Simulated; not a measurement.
# SrO (Fm-3m): Sn_Sr, q = +2

One charge state (+2) of a substitutional impurity in SrO (Fm-3m), run in a cell of 54 host atoms with 1 Sr taken out and 1 Sn put in.

Calculated with an electronic-structure code; plane-wave PAW DFT, r2SCAN; relaxation and single points of a defect supercell at fixed charge in a uniform background.

### Step 1. The starting structure

The cell holds 54 atoms: 26 Sr, 27 O and 1 Sn. Its edges and angles: a = 10.947 Å, b = 10.947 Å, c = 10.947 Å, α = 60.0°, β = 60.0°, γ = 60.0°. It derives from SrO (space group Fm-3m). Nearest the centre at fractional (0.500, 0.500, 0.500): Sn27 at 0.00 Å, O30 at 2.58 Å, O36 at 2.58 Å, O52 at 2.58 Å, O48 at 2.58 Å, O46 at 2.58 Å, O34 at 2.58 Å, Sr11 at 3.65 Å. The cell carries charge +2.

Coordinates:

```xyz
54
Lattice="0.0000 7.7404 7.7404 7.7404 0.0000 7.7404 7.7404 7.7404 0.0000" Properties=species:S:1:pos:R:3 pbc="T T T"
Sr    2.5801    2.5801    2.5801
O     0.0000    0.0000    0.0000
Sr    5.1603    5.1603    2.5801
O     2.5801    2.5801    0.0000
Sr    7.7404    7.7404    2.5801
O     5.1603    5.1603    0.0000
Sr    5.1603    2.5801    5.1603
O     2.5801    0.0000    2.5801
Sr    7.7404    5.1603    5.1603
O     5.1603    2.5801    2.5801
Sr   10.3205    7.7404    5.1603
O     7.7404    5.1603    2.5801
Sr    7.7404    2.5801    7.7404
O     5.1603    0.0000    5.1603
Sr   10.3205    5.1603    7.7404
O     7.7404    2.5801    5.1603
Sr   12.9007    7.7404    7.7404
O    10.3205    5.1603    5.1603
Sr    2.5801    5.1603    5.1603
O     0.0000    2.5801    2.5801
Sr    5.1603    7.7404    5.1603
O     2.5801    5.1603    2.5801
Sr    7.7404   10.3205    5.1603
O     5.1603    7.7404    2.5801
Sr    5.1603    5.1603    7.7404
O     2.5801    2.5801    5.1603
Sn    7.7404    7.7404    7.7404
O     5.1603    5.1603    5.1603
Sr   10.3205   10.3205    7.7404
O     7.7404    7.7404    5.1603
Sr    7.7404    5.1603   10.3205
O     5.1603    2.5801    7.7404
Sr   10.3205    7.7404   10.3205
O     7.7404    5.1603    7.7404
Sr   12.9007   10.3205   10.3205
O    10.3205    7.7404    7.7404
Sr    2.5801    7.7404    7.7404
O     0.0000    5.1603    5.1603
Sr    5.1603   10.3205    7.7404
O     2.5801    7.7404    5.1603
Sr    7.7404   12.9007    7.7404
O     5.1603   10.3205    5.1603
Sr    5.1603    7.7404   10.3205
O     2.5801    5.1603    7.7404
Sr    7.7404   10.3205   10.3205
O     5.1603    7.7404    7.7404
Sr   10.3205   12.9007   10.3205
O     7.7404   10.3205    7.7404
Sr    7.7404    7.7404   12.9007
O     5.1603    5.1603   10.3205
Sr   10.3205   10.3205   12.9007
O     7.7404    7.7404   10.3205
Sr   12.9007   12.9007   12.9007
O    10.3205   10.3205   10.3205
```

Known beforehand: the electronic dielectric constant, 3.86, and the static one, 21.43, computed on the host (DFPT, PBEsol, on the r2SCAN cell), and a cell off the functional's own equilibrium shifts the ionic part.

The cell's shortest repeat is 10.9 Å.

### Step 2. Relaxation, r2SCAN

Random displacements of about 0.05 Å break the site symmetry at the start, so that the relaxation can reach a distorted minimum if there is one. Forces are taken at one point at (¼, ¼, ¼). The cell holds 2 electrons fewer than the neutral one, with a uniform background that keeps it neutral on the whole.

qp2.relax/input.yaml reads:

```yaml
crystal:
  lattice:
    - [0.0, 2.58013597, 2.58013597]
    - [2.58013597, 0.0, 2.58013597]
    - [2.58013597, 2.58013597, 0.0]
  atoms:
    - { symbol: Sr, position: [0.5, 0.5, 0.5] }
    - { symbol: O, position: [0.0, 0.0, 0.0] }
  supercell: [3, 3, 3]
  defects: [{ substitution: { at: 26, symbol: Sn } }]
total_charge: 2
basis:
  ecutwfc: 500
  xc_grid: 2
hamiltonian:
  xc: r2scan
  pseudopotentials: { kind: paw, paw: { folder: soft_1 } }
kpoints:
  mp_grid: { grid: [1, 1, 1], shift: [0.25, 0.25, 0.25] }
scf:
  occupations: { method: fixed }
  max_iter: 100
output:
  forces: true
  charged_corrections: { epsilon: 3.86, static_epsilon: 21.43 }
relax:
  f_tol: 0.02
  max_steps: 80
  random_displacement: { amplitude: 0.05, seed: 3534 }
checkpoint:
  write: "../qp2.relax.run"
  compress: false
  write_wavefunctions: true
  write_every: 100000
```

Launch:

```
> dft run input.yaml --threads 4 --pin off --max-ram 15073MiB --backend cpu --events-out ev --progress --plain --runs-dir out
```

Numbers of over 12 decimals in the logs are rounded to 6 here.

Log:

```text
[... repeated set-up lines and file paths are left out, and long positions are rounded to six places ...]
Engine: dft, aarch64-unknown-linux-gnu
Pseudopotentials: kind: paw
Pseudopotential: Sr, paw, valence charge 10, recommended cutoff 500 eV (meta_gga), soft_1/Sr.paw
Pseudopotential: O, paw, valence charge 6, recommended cutoff 500 eV (meta_gga), soft_1/O.paw
Pseudopotential: Sn, paw, valence charge 14, recommended cutoff 500 eV (meta_gga), soft_1/Sn.paw
Functional definition: r2SCAN
  parameter k0 = 0.174
  parameter k1 = 0.065
  parameter a1 = 4.9479
  exchange = r2scan_x(k0 = k0, k1 = k1, a1 = a1)
  correlation = r2scan_c
Crystal: 54 atoms, lattice volume = 927.516 Å³
Basis set: ecut = 500 eV, 23505 PW (Γ), exchange–correlation on 160×160×160 points (8 copies of the dense FFT grid, shifted against one another)
Bands: 271, of which v1, the nominal top of the filled ones, is band 217 counted from 1 (216 counted from 0)
Symmetry: 1 space group operations
k-points: 1
Non-local potential: Sr, projectors of the file, l = 0: 3, l = 1: 2, l = 2: 2
Non-local potential: O, projectors of the file, l = 0: 2, l = 1: 2, l = 2: 1
Non-local potential: Sn, projectors of the file, l = 0: 2, l = 1: 2, l = 2: 2, l = 3: 1
PAW form: soft (Blöchl's): semilocal exchange-correlation on the pseudo side does not see the compensation charge
PAW frozen core: Sr, regenerated for the run's functional (the file was generated under x = pbe(κ = 0.804, μ = 0.219515), c = pbe(β = 0.066725))
PAW frozen core: O, regenerated for the run's functional (the file was generated under x = pbe(κ = 0.804, μ = 0.219515), c = pbe(β = 0.066725))
PAW frozen core: Sn, regenerated for the run's functional (the file was generated under x = pbe(κ = 0.804, μ = 0.219515), c = pbe(β = 0.066725))
PAW one-centre angular grid: Sr, 302 points (default); XC on 160 Gauss nodes
PAW one-centre angular grid: O, 302 points (default); XC on 160 Gauss nodes
PAW one-centre angular grid: Sn, 590 points (default); XC on 160 Gauss nodes
Initial density: superposition of atomic densities (chi_scale 0.1, normalization cell, long waves kept (reshape's long-wave potential 0.23 eV rms))
Initial wavefunctions: pseudopotential atomic-orbital guess
Functional: x = r2scan, c = r2scan; τ floored in thin density (d = 2e-4 eV/Å³)
SCF iter   1: F=—  HF=-113934.057254 eV  |F-HF|=—  |Δ(HF+E_count)|=         —  Δρ=7.15e-2  dr2=5.93e1  dr2_τ=2.09e0  ethr=3.10e-3  ⟨swp⟩=12.0  Hψ=1562  notcnv=0  defer=53
preconditioner: auto → Resta (q_TF=auto, 2.404 Å⁻¹)  ε∞=3.2  [insulator: Δε(μ)=2.073 eV  Ē_g=16.175 eV  n_scr=228 (ndim 8)  ℏωp=23.8 eV  f_vac=0.000  ε∞_Penn≈3.2]
SCF iter   2: F=—  HF=-113926.990230 eV  |F-HF|=—  |Δ(HF+E_count)|=    7.07e0  Δρ=3.10e-2  dr2=1.38e1  dr2_τ=1.12e0  ethr=3.10e-3  ⟨swp⟩=5.0  Hψ=568  notcnv=0  defer=50
SCF iter   3: F=—  HF=-113925.951511 eV  |F-HF|=—  |Δ(HF+E_count)|=    1.04e0  Δρ=1.72e-2  dr2=2.85e0  dr2_τ=2.30e-1  ethr=3.10e-3  ⟨swp⟩=8.0  Hψ=519  notcnv=0  defer=49
SCF iter   4: F=—  HF=-113926.254335 eV  |F-HF|=—  |Δ(HF+E_count)|=   3.03e-1  Δρ=6.93e-3  dr2=4.59e-1  dr2_τ=3.39e-2  ethr=6.57e-4  ⟨swp⟩=5.0  Hψ=493  notcnv=0  defer=51
SCF iter   5: F=—  HF=-113926.400388 eV  |F-HF|=—  |Δ(HF+E_count)|=   1.46e-1  Δρ=9.19e-3  dr2=8.90e-1  dr2_τ=6.59e-2  ethr=1.06e-4  ⟨swp⟩=4.0  Hψ=478  notcnv=0  defer=52
SCF iter   6: F=—  HF=-113926.284060 eV  |F-HF|=—  |Δ(HF+E_count)|=   1.16e-1  Δρ=1.79e-3  dr2=3.97e-2  dr2_τ=2.20e-3  ethr=1.06e-4  ⟨swp⟩=3.0  Hψ=482  notcnv=0  defer=52
SCF iter   7: F=—  HF=-113926.284471 eV  |F-HF|=—  |Δ(HF+E_count)|=   4.11e-4  Δρ=1.73e-3  dr2=3.17e-2  dr2_τ=2.44e-3  ethr=9.14e-6  ⟨swp⟩=6.0  Hψ=418  notcnv=0  defer=52
SCF iter   8: F=—  HF=-113926.282583 eV  |F-HF|=—  |Δ(HF+E_count)|=   1.89e-3  Δρ=4.16e-4  dr2=1.54e-3  dr2_τ=1.26e-4  ethr=7.31e-6  ⟨swp⟩=3.0  Hψ=306  notcnv=0  defer=52
SCF iter   9: F=—  HF=-113926.284545 eV  |F-HF|=—  |Δ(HF+E_count)|=   1.96e-3  Δρ=2.35e-4  dr2=4.70e-4  dr2_τ=4.85e-5  ethr=3.54e-7  ⟨swp⟩=2.0  Hψ=432  notcnv=0  defer=52
SCF iter  10: F=—  HF=-113926.284547 eV  |F-HF|=—  |Δ(HF+E_count)|=   2.05e-6  Δρ=7.17e-5  dr2=4.20e-5  dr2_τ=3.20e-6  ethr=1.08e-7  ⟨swp⟩=2.0  Hψ=386  notcnv=0  defer=52
SCF iter  11: F=—  HF=-113926.284558 eV  |F-HF|=—  |Δ(HF+E_count)|=   1.07e-5  Δρ=3.74e-5  dr2=1.24e-5  dr2_τ=1.24e-6  ethr=2.30e-9  ⟨swp⟩=5.0  Hψ=974  notcnv=0
SCF iter  12: F=-113926.284555 eV  HF=-113926.284558 eV  |F-HF|=2.52e-6  |Δ(HF+E_count)|=   1.45e-7  Δρ=1.88e-5  dr2=3.53e-6  dr2_τ=3.43e-7  ethr=2.30e-9  ⟨swp⟩=5.0  Hψ=791  notcnv=0
SCF 1 converged in 12 iterations: F = -113926.284555 eV  dr2 = 3.53e-6
  greatest PAW one-centre occupation: 0.992 electrons in one spin orbital (limit 2), on the Sn atom at site 26 (counted from 0), in its partial waves of l = 2
relax step   1: F+E_penalty+E_count = -113926.28455546 eV  Δ(F+E_penalty+E_count) = +0.000e0 eV  max|allowed force component| = 1.912e0 eV/Å  Δτ_max = 0.0000 Å  (12 SCF iters, dr2 threshold 1.00e-5 eV, accepted)
[... the SCF cycles and remarks between the steps are left out from here to the last step ...]
relax step   2: F+E_penalty+E_count = -113928.47437877 eV  Δ(F+E_penalty+E_count) = -2.190e0 eV  max|allowed force component| = 1.405e0 eV/Å  Δτ_max = 0.1989 Å  (7 SCF iters, dr2 threshold 1.00e-4 eV, accepted)
relax step   3: F+E_penalty+E_count = -113929.63240667 eV  Δ(F+E_penalty+E_count) = -1.158e0 eV  max|allowed force component| = 3.722e-1 eV/Å  Δτ_max = 0.1951 Å  (7 SCF iters, dr2 threshold 1.00e-4 eV, accepted)
relax step   4: F+E_penalty+E_count = -113929.81258390 eV  Δ(F+E_penalty+E_count) = -1.802e-1 eV  max|allowed force component| = 1.277e-1 eV/Å  Δτ_max = 0.0850 Å  (7 SCF iters, dr2 threshold 9.73e-6 eV, accepted)
relax step   5: F+E_penalty+E_count = -113929.82202734 eV  Δ(F+E_penalty+E_count) = -9.443e-3 eV  max|allowed force component| = 3.659e-2 eV/Å  Δτ_max = 0.0215 Å  (6 SCF iters, dr2 threshold 1.15e-6 eV, accepted)
SCF iter   1: F=—  HF=-113929.819979 eV  |F-HF|=—  |Δ(HF+E_count)|=         —  Δρ=2.17e-4  dr2=4.22e-4  dr2_τ=3.68e-3  ethr=9.89e-7  ⟨swp⟩=6.0  Hψ=679  notcnv=0  defer=51
SCF iter   2: F=—  HF=-113929.820802 eV  |F-HF|=—  |Δ(HF+E_count)|=   8.24e-4  Δρ=1.05e-4  dr2=8.64e-5  dr2_τ=9.15e-6  ethr=9.73e-8  ⟨swp⟩=2.0  Hψ=510  notcnv=0  defer=51
SCF iter   3: F=—  HF=-113929.822496 eV  |F-HF|=—  |Δ(HF+E_count)|=   1.69e-3  Δρ=5.05e-5  dr2=2.07e-5  dr2_τ=3.02e-6  ethr=1.99e-8  ⟨swp⟩=2.0  Hψ=400  notcnv=0  defer=51
SCF iter   4: F=—  HF=-113929.822495 eV  |F-HF|=—  |Δ(HF+E_count)|=   1.63e-6  Δρ=1.36e-5  dr2=1.27e-6  dr2_τ=1.38e-7  ethr=4.76e-9  ⟨swp⟩=2.0  Hψ=409  notcnv=0  defer=51
SCF iter   5: F=—  HF=-113929.822495 eV  |F-HF|=—  |Δ(HF+E_count)|=   5.45e-7  Δρ=4.94e-6  dr2=2.17e-7  dr2_τ=2.92e-8  ethr=2.93e-10  ⟨swp⟩=2.0  Hψ=441  notcnv=0  defer=51
SCF iter   6: F=-113929.822495 eV  HF=-113929.822495 eV  |F-HF|=1.42e-8  |Δ(HF+E_count)|=   3.19e-9  Δρ=2.23e-6  dr2=3.60e-8  dr2_τ=4.52e-9  ethr=2.30e-11  ⟨swp⟩=5.0  Hψ=940  notcnv=0
SCF 6 converged in 6 iterations: F = -113929.822495 eV  dr2 = 3.60e-8
relax step   6: F+E_penalty+E_count = -113929.82249509 eV  Δ(F+E_penalty+E_count) = -4.678e-4 eV  max|allowed force component| = 2.042e-3 eV/Å  Δτ_max = 0.0048 Å  (6 SCF iters, accepted)
NSCF: frozen V_eff on 1 k-points
the band table was solved once a step of the walk had ended and its energy, with any forces and stress, was formed, with the checks that follow a solve (1435 applications of the Hamiltonian). They found nothing against the state; [...]
iter 1 solved again at ethr=8.33e-12 eV; its pass at ethr=3.10e-3 eV (dr2=3.62e-8 eV) is discarded
SCF iter   1: F=—  HF=-113929.822495 eV  |F-HF|=—  |Δ(HF+E_count)|=         —  Δρ=2.23e-6  dr2=3.59e-8  dr2_τ=4.52e-9  ethr=8.33e-12  ⟨swp⟩=1.0  Hψ=753  notcnv=0
SCF iter   2: F=-113929.822495 eV  HF=-113929.822495 eV  |F-HF|=1.02e-10  |Δ(HF+E_count)|=  3.78e-10  Δρ=9.24e-7  dr2=6.28e-9  dr2_τ=1.20e-9  ethr=8.28e-12  ⟨swp⟩=4.0  Hψ=750  notcnv=0
SCF 7 converged in 2 iterations: F = -113929.822495 eV  dr2 = 6.28e-9
NSCF: frozen V_eff on 1 k-points
the band table was solved once a step of the walk had ended and its energy, with any forces and stress, was formed, with the checks that follow a solve (961 applications of the Hamiltonian). They found nothing against the state; [...]
SCF converged after 2 iterations
Free energy (F): -113929.822495 eV
Harris-Foulkes:  -113929.822495 eV  (|F-HF|=1.02e-10)
Internal energy: -113929.822495 eV  (E = F + TS)
E sigma→0 (E₀):  -113929.822495 eV
Fermi energy:    7.548354 eV
--- Per-component energies (eV) ---
  E_band       = -1965.673502
  E_kinetic    = 10843.035762
  E_local      = -24971.400153  (includes V_loc(G=0)·N_el)
  E_nonlocal   = 7578.606111
  E_hartree    = 7079.438710
  E_xc         = -6353.339213
  E_vxc        = -7325.949931  (∫ρ·V_xc dr)
  E_paw        = -79344.758540  (= ΣΔE_a)
  E_vpaw       = -2670.652439  (= ΣTr[D̂ρ^β])
  E_aug_tail   = 0.007383  (compensation charges beyond the density's cutoff)
  E_vtau       = 421.804099  (kinetic-family band-sum trace: ∫τ·v_τ [+ j·A + Jᵃ·Aᵃ] dr)
  E_ewald      = -28757.488524
  E_core_change = -3.924030  (= ΣΔE_core)
  E_smearing   = -0.000000  (= −TS)
  E_closure    = 0.000000  (closes the sum)
  E_deformation_potential = 36.953254  (in the stress; not in F)
  Σ components = -113929.822495   (vs F -113929.822495, Δ=0.00e0)
--- Forces (eV/Å), atoms counted from 1 ---
  atom   1  Sr    -0.00046282    -0.00006842    -0.00018540
  atom   2  O      0.00021091    -0.00009636    -0.00006734
  [... 6 atoms left out ...]
  atom   9  Sr    -0.00023803     0.00080127     0.00017449
  [... 1 atom left out ...]
  atom  11  Sr    -0.00002371    -0.00037211    -0.00069546
  [... 3 atoms left out ...]
  atom  15  Sr    -0.00021773    -0.00056855    -0.00018456
  [... 11 atoms left out ...]
  atom  27  Sn    -0.00127455    -0.00080573    -0.00065290
  [... 2 atoms left out ...]
  atom  30  O     -0.00068318    -0.00008312     0.00040203
  [... 3 atoms left out ...]
  atom  34  O     -0.00008012     0.00075745    -0.00033914
  [... 1 atom left out ...]
  atom  36  O     -0.00052952     0.00014212    -0.00022513
  [... 9 atoms left out ...]
  atom  46  O      0.00039575     0.00062217    -0.00049458
  [... 1 atom left out ...]
  atom  48  O     -0.00082423     0.00030734    -0.00067321
  [... 3 atoms left out ...]
  atom  52  O     -0.00035535    -0.00017909    -0.00007883
  [... 2 atoms left out ...]
  max |Σ_I F_I| component: 5.51e-3 eV/Å
--- Charged-cell corrections in eV (Makov–Payne, q = +2.000 e, ε = 21.430) ---
  F (periodic)     = -113929.822495  (uncorrected; the corrections below are reported, never added to it)
  E_corr1          = +0.398008  (monopole, q²α_M/2εL)
  F Makov-Payne    = -113929.424487  (F + E_corr1; no measured alignment; for a localised charge, not one spread in a band: unchecked)
  no potential alignment in this run, which stands beside a crystal: run the host's input off dft write-host-input, and read the two finished runs by dft place-levels (neither reads a slab, a wire or a sheet, whose cell leaves a vacuum)
--- Band table (eV) ---
  k-point 0: bands = ["-26.0629", "-26.0116", "-26.0101", "-26.0100", [... 263 left out ...] "15.4684", "15.6024", "15.8112", "15.8113"]
--- Relaxed structure (6 steps of the walk, 6 accepted, 0 SCFs on fresh bases) ---
  F+E_penalty+E_count = -113929.82249509 eV   max|allowed force component| = 2.042e-3 eV/Å
  atoms:
    - { symbol: Sr, position: [0.166844, 0.167928, 0.167509] }
    - { symbol: O, position: [-0.000334, 0.000654, 0.000279] }
    [... 6 atoms left out ...]
    - { symbol: Sr, position: [0.167173, 0.500676, 0.500248] }
    [... 1 atom left out ...]
    - { symbol: Sr, position: [0.167129, 0.500702, 0.832807] }
    [... 3 atoms left out ...]
    - { symbol: Sr, position: [0.167114, 0.833219, 0.500299] }
    [... 11 atoms left out ...]
    - { symbol: Sn, position: [0.499617, 0.500734, 0.500305] }
    [... 2 atoms left out ...]
    - { symbol: O, position: [0.358490, 0.359592, 0.641441] }
    [... 3 atoms left out ...]
    - { symbol: O, position: [0.358490, 0.641861, 0.359162] }
    [... 1 atom left out ...]
    - { symbol: O, position: [0.358471, 0.641868, 0.641438] }
    [... 9 atoms left out ...]
    - { symbol: O, position: [0.640759, 0.359600, 0.359160] }
    [... 1 atom left out ...]
    - { symbol: O, position: [0.640746, 0.359606, 0.641417] }
    [... 3 atoms left out ...]
    - { symbol: O, position: [0.640758, 0.641852, 0.359164] }
    [... 2 atoms left out ...]
```

The job ended after 2.4 min (4 threads of Arm Neoverse V1, shared host; peak memory 2.3 GiB).

The steps of the relaxation:

| step | energy less that of the first step (eV) | largest force component (eV/Å) |
| --- | --- | --- |
| 1 | 0.0000 | 1.9119 |
| 2 | -2.1898 | 1.4046 |
| 3 | -3.3479 | 0.3722 |
| 4 | -3.5280 | 0.1277 |
| 5 | -3.5375 | 0.0366 |
| 6 | -3.5379 | 0.0020 |

The atoms that moved most (Å, from the sites as typed, ahead of the random displacement, the mean shift of all atoms taken out):

| atom | dx | dy | dz | length |
| --- | --- | --- | --- | --- |
| O48 | 0.000 | -0.396 | 0.000 | 0.396 |
| O46 | 0.396 | 0.000 | 0.000 | 0.396 |
| O30 | 0.000 | 0.000 | 0.395 | 0.395 |
| O52 | 0.000 | 0.000 | -0.395 | 0.395 |
| O34 | 0.000 | 0.395 | 0.000 | 0.395 |
| O36 | -0.395 | 0.000 | 0.000 | 0.395 |
| Sr37 | -0.032 | 0.001 | 0.001 | 0.032 |
| Sr41 | -0.001 | 0.032 | -0.001 | 0.032 |

The largest force component ends at 0.0020 eV/Å, within the tolerance of 0.02 eV/Å. The energy fell by 3.54 eV, counted from the randomly displaced start.

Neighbours of Sn27 at the end:

| atom | distance (Å) |
| --- | --- |
| O48 | 2.185 |
| O52 | 2.185 |
| O36 | 2.185 |
| O30 | 2.185 |
| O34 | 2.185 |
| O46 | 2.185 |
| Sr33 | 3.639 |
| Sr29 | 3.640 |
| Sr45 | 3.640 |
| Sr15 | 3.640 |
| Sr11 | 3.640 |
| Sr21 | 3.640 |
| Sr31 | 3.640 |
| Sr43 | 3.640 |
| Sr9 | 3.640 |
| Sr39 | 3.640 |

(Part 1 of 2 ends here.)

[Logs are printed without paths, hosts, clocks, repeated set-up lines and the standing remarks that a program may print on its own settings, such as how far it seeks lower states.]

[Hosts, paths, dates, database ids (printed as entryN), source tags and the programs' standing remarks are cut or masked in the printed files.]

[A defect's name tells the site on which it was built; relaxed atoms can leave that site.]

[For some hosts the program warned that the k-mesh of the response run may be too coarse for force constants and the static dielectric constant; such warnings are not shown here.]
